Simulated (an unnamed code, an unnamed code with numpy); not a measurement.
# ThSeO: photoexcited carriers and the lattice

Aim: how do the phonons, stress and gap of ThSeO respond when electrons are lifted over the gap?

Calculated with the unnamed code; DFT LDA, scalar-relativistic, plane waves, PAW.

This is a report of a sequence of runs, with most program output left out.

### 1. The structure

It takes space group P4/nmm (No. 129, tetragonal). Conventional cell: a = 4.038 Å, b = 4.038 Å, c = 7.030 Å, α = 90.00°, β = 90.00°, γ = 90.00°. Th has 4 O at 2.38 Å and 6 Se at 3.15 to 3.87 Å and 4 Th at 3.82 Å nearest. Se has 6 Th at 3.15 to 3.87 Å nearest. Nearest to O lie 4 Th at 2.38 Å. Farther neighbours and most contacts between anions are not listed.

### 2. The cell as tabulated

The cell keeps its given size, so that the results do not carry the functional's error in volume. The ions relax in it.

The input, input.yaml:

```yaml
crystal:
  lattice:
    - [4.038, 0.0, 0.0]
    - [0.0, 4.038, 0.0]
    - [0.0, 0.0, 7.03]
  atoms:
    - { symbol: Th, position: [0.0, 0.5, 0.18] }
    - { symbol: Th, position: [0.5, 0.0, 0.82] }
    - { symbol: Se, position: [0.0, 0.5, 0.63] }
    - { symbol: Se, position: [0.5, 0.0, 0.37] }
    - { symbol: O, position: [0.0, 0.0, 0.0] }
    - { symbol: O, position: [0.5, 0.5, 0.0] }
kpoints:
  mp_grid: { grid: [8, 8, 4] }
hamiltonian:
  xc: lda
scf:
  occupations: { method: gaussian, width: 0.02 }
output:
  forces: true
  stress: true
  eigenvalues: true
  populations: true
relax:
  adjacent_minimum: "off"
  f_tol: 0.001
  max_steps: 60
```

Command:

```sh
dft run input.yaml --threads 4 --pin off --max-ram 9216MiB --backend cpu --events-out ev --progress --plain --runs-dir out
```

The job ended after 21 s (4 threads of Intel Xeon Platinum 8223CL at 3.00GHz (Skylake/Cascade Lake), shared host; peak memory 0.62 GiB).

Step by step:

```
step  energy less that of the first step (eV)  largest force component (eV/Å)
   1                                   0.0000                          0.9484
   2                                   0.2628                          2.1604
   3                                  -0.0675                          0.0177
   4                                  -0.0676                          0.0081
   5                                  -0.0676                          0.0049
   6                                  -0.0676                          0.0000
   7                                  -0.0676                          0.0000
```

Relaxation step 2 was tried and not accepted.

The run keeps the 16 symmetry operations that it works with, so distortions that break them were not tested.

The atoms that moved most (Å):

```
atom     dx     dy      dz  length
 Se4  0.000  0.000  -0.060   0.060
 Se3  0.000  0.000   0.060   0.060
 Th2  0.000  0.000  -0.038   0.038
 Th1  0.000  0.000   0.038   0.038
```

The relaxed structure:

```xyz
6
Lattice="4.0380 0.0000 0.0000 0.0000 4.0380 0.0000 0.0000 0.0000 7.0300" Properties=species:S:1:pos:R:3 pbc="T T T"
Th    0.0000    2.0190    1.3029
Th    2.0190    0.0000    5.7271
Se    0.0000    2.0190    4.4886
Se    2.0190    0.0000    2.5414
O     0.0000    0.0000    0.0000
O     2.0190    2.0190    0.0000
```

This step gave:

```
free energy                         : -37634.7475 eV
pressure                            : -5.738 GPa
energy per atom                     : -6272.4579 eV
volume per atom                     : 19.10 Å³/atom
VBM k                               : 0, 0, 0
CBM k                               : 0, 0, 0
gap on the ground-state mesh        : 0.7263 eV
direct gap on the ground-state mesh : 0.7263 eV
```

The relaxation ends 11 meV an atom lower, with a largest force component of 3.4e-5 eV/Å.

### 3. Self-consistent run, excited electrons 0 e/cell

A self-consistent run at this geometry gives its density, potential and energy.

The input, input.yaml:

```yaml
crystal:
  lattice:
    - [4.038, 0.0, 0.0]
    - [0.0, 4.038, 0.0]
    - [0.0, 0.0, 7.03]
  atoms:
    - { symbol: Th, position: [0.0, 0.5, 0.1853393602] }
    - { symbol: Th, position: [0.5, 0.0, 0.8146606398] }
    - { symbol: Se, position: [0.0, 0.5, 0.6384934243] }
    - { symbol: Se, position: [0.5, 0.0, 0.3615065757] }
    - { symbol: O, position: [0.0, 0.0, 0.0] }
    - { symbol: O, position: [0.5, 0.5, 0.0] }
kpoints:
  mp_grid: { grid: [8, 8, 6] }
hamiltonian:
  xc: lda
scf:
  occupations: { method: fermi_dirac, width: 0.026 }
  n_extra_bands: 12
output:
  forces: true
  stress: true
  eigenvalues: true
  populations: true
```

It took 5.4 s on 4 threads; peak memory 0.65 GiB.

At this level the gap is 0.73 eV on the k-mesh of the self-consistent run, which can miss the band edges.

### 4. Phonons, excited electrons 0 e/cell

Small displacements give forces, and their differences give the force constants; the supercell sets the range that they can have.

Changes to input.yaml since step 3:

```diff
@@ -20,5 +20,5 @@
 output:
-  forces: true
-  stress: true
   eigenvalues: true
-  populations: true
+phonons:
+  method: fd
+  supercell: [1, 1, 1]
```

Run time: 58 s. Hardware: 4 threads; peak memory 1.1 GiB.

Numbers from this step:

* point group: 4/mmm

### 5. Self-consistent run, excited carriers

Changes to input.yaml since step 4:

```diff
@@ -17,8 +17,8 @@
 scf:
-  occupations: { method: fermi_dirac, width: 0.026 }
+  occupations: { method: fermi_dirac, width: 0.026, conduction_electrons: 0.06 }
   n_extra_bands: 12
 output:
+  forces: true
+  stress: true
   eigenvalues: true
-phonons:
-  method: fd
-  supercell: [1, 1, 1]
+  populations: true
```

Run time: 6.4 s. Hardware: 4 threads; peak memory 0.63 GiB; 23 s of CPU time.

### 6. Phonons, excited electrons 0.06 e/cell

Changes to input.yaml since step 5:

```diff
@@ -20,5 +20,5 @@
 output:
-  forces: true
-  stress: true
   eigenvalues: true
-  populations: true
+phonons:
+  method: fd
+  supercell: [1, 1, 1]
```

Elapsed: 67 s, on 4 threads; peak memory 1.1 GiB; 4.3 min of CPU time.

### 7. Self-consistent run, excited carriers

input.yaml, the sections that differ from step 6:

```yaml
scf:
  occupations: { method: fermi_dirac, width: 0.026, conduction_electrons: 0.24 }
  n_extra_bands: 12
output:
  forces: true
  stress: true
  eigenvalues: true
  populations: true
# crystal, kpoints, hamiltonian: as in step 6
# phonons: removed
```

It took 5.7 s on 4 threads; peak memory 0.64 GiB.

The largest force, 0.12 eV/Å, shows that the atoms would still move at this level, mesh and basis.

### 8. Phonons, excited electrons 0.24 e/cell

Changes to input.yaml since step 7:

```diff
@@ -20,5 +20,5 @@
 output:
-  forces: true
-  stress: true
   eigenvalues: true
-  populations: true
+phonons:
+  method: fd
+  supercell: [1, 1, 1]
```

The job ended after 60 s (4 threads; peak memory 1.1 GiB).

### 9. The series

This step: DFT LDA, scalar-relativistic, plane waves, PAW (unnamed code with numpy post-processing).

At the cell of the ground state; adiabatic phonons, no LO-TO term. Series, by row:

```
x electrons a cell held in the conduction bands (e/cell)  carriers (cm^-3)  pressure change (GPa)  gap between the band sets (eV)  Fermi level - valence top (eV)  largest force component (eV/Å)  highest Γ mode (cm⁻¹)  lowest optical Γ mode (cm⁻¹)  lowest mode off Γ (cm⁻¹)
                                                       0                 0                      0                          0.7263                               -                         1.00e-4                  431.4                          87.9                         -
                                                    0.06           5.23e20                 -0.154                          0.7554                               -                          0.0345                    418                            88                         -
                                                    0.24           2.09e21                 -0.363                          0.8426                               -                          0.1154                  406.2                          87.6                         -
```

Frequency against x electrons a cell held in the conduction bands:

```
x electrons a cell held in the conduction bands (e/cell)  highest Γ mode (cm⁻¹)  lowest optical Γ mode (cm⁻¹)
                                                  0.0000                    431                          87.9
                                                  0.0600                    418                            88
                                                  0.2400                    406                          87.6
```

### 10. Outcome

```json
{"x electrons a cell held in the conduction bands (e/cell), first and last": "0 and 0.24", "carriers (cm^-3), first and last": "0 and 2.09e21", "pressure change (GPa), first and last": "0 and -0.363", "gap between the band sets (eV), first and last": "0.7263 and 0.8426", "largest force component (eV/Å), first and last": "1.00e-4 and 0.1154", "highest Γ mode (cm⁻¹), first and last": "431.4 and 406.2", "lowest optical Γ mode (cm⁻¹), first and last": "87.9 and 87.6"}
```

What this shows: With 0.24 excited electrons a cell the highest zone-centre frequency falls by 5.8 %. The highest zone-centre frequency goes from 431 to 406 cm⁻¹ at the last point. At the last point the carriers lower the mean pressure on the clamped cell by 0.4 GPa. Frequencies are ranked by size, not followed by pattern, so where modes cross a single mode can soften far more than these figures show. In the members of the series only the zone centre was solved for the phonons. The ions stay at their ground-state places. The gap column is the Kohn–Sham value and leaves out the change in screened exchange among the carriers. Electrons and holes keep separate Fermi levels, as after a light pulse and before recombination. Spin–orbit coupling is left out, which can shift and split bands of the heavier elements.

[Launcher and loader lines and one remark on files are left out of these logs.]

[Logs are printed without paths, hosts, clocks, repeated set-up lines and the standing remarks that a program may print on its own settings, such as how far it seeks lower states.]

[Hosts, paths, dates, database ids (printed as entryN), source tags and the programs' standing remarks are cut or masked in the printed files.]
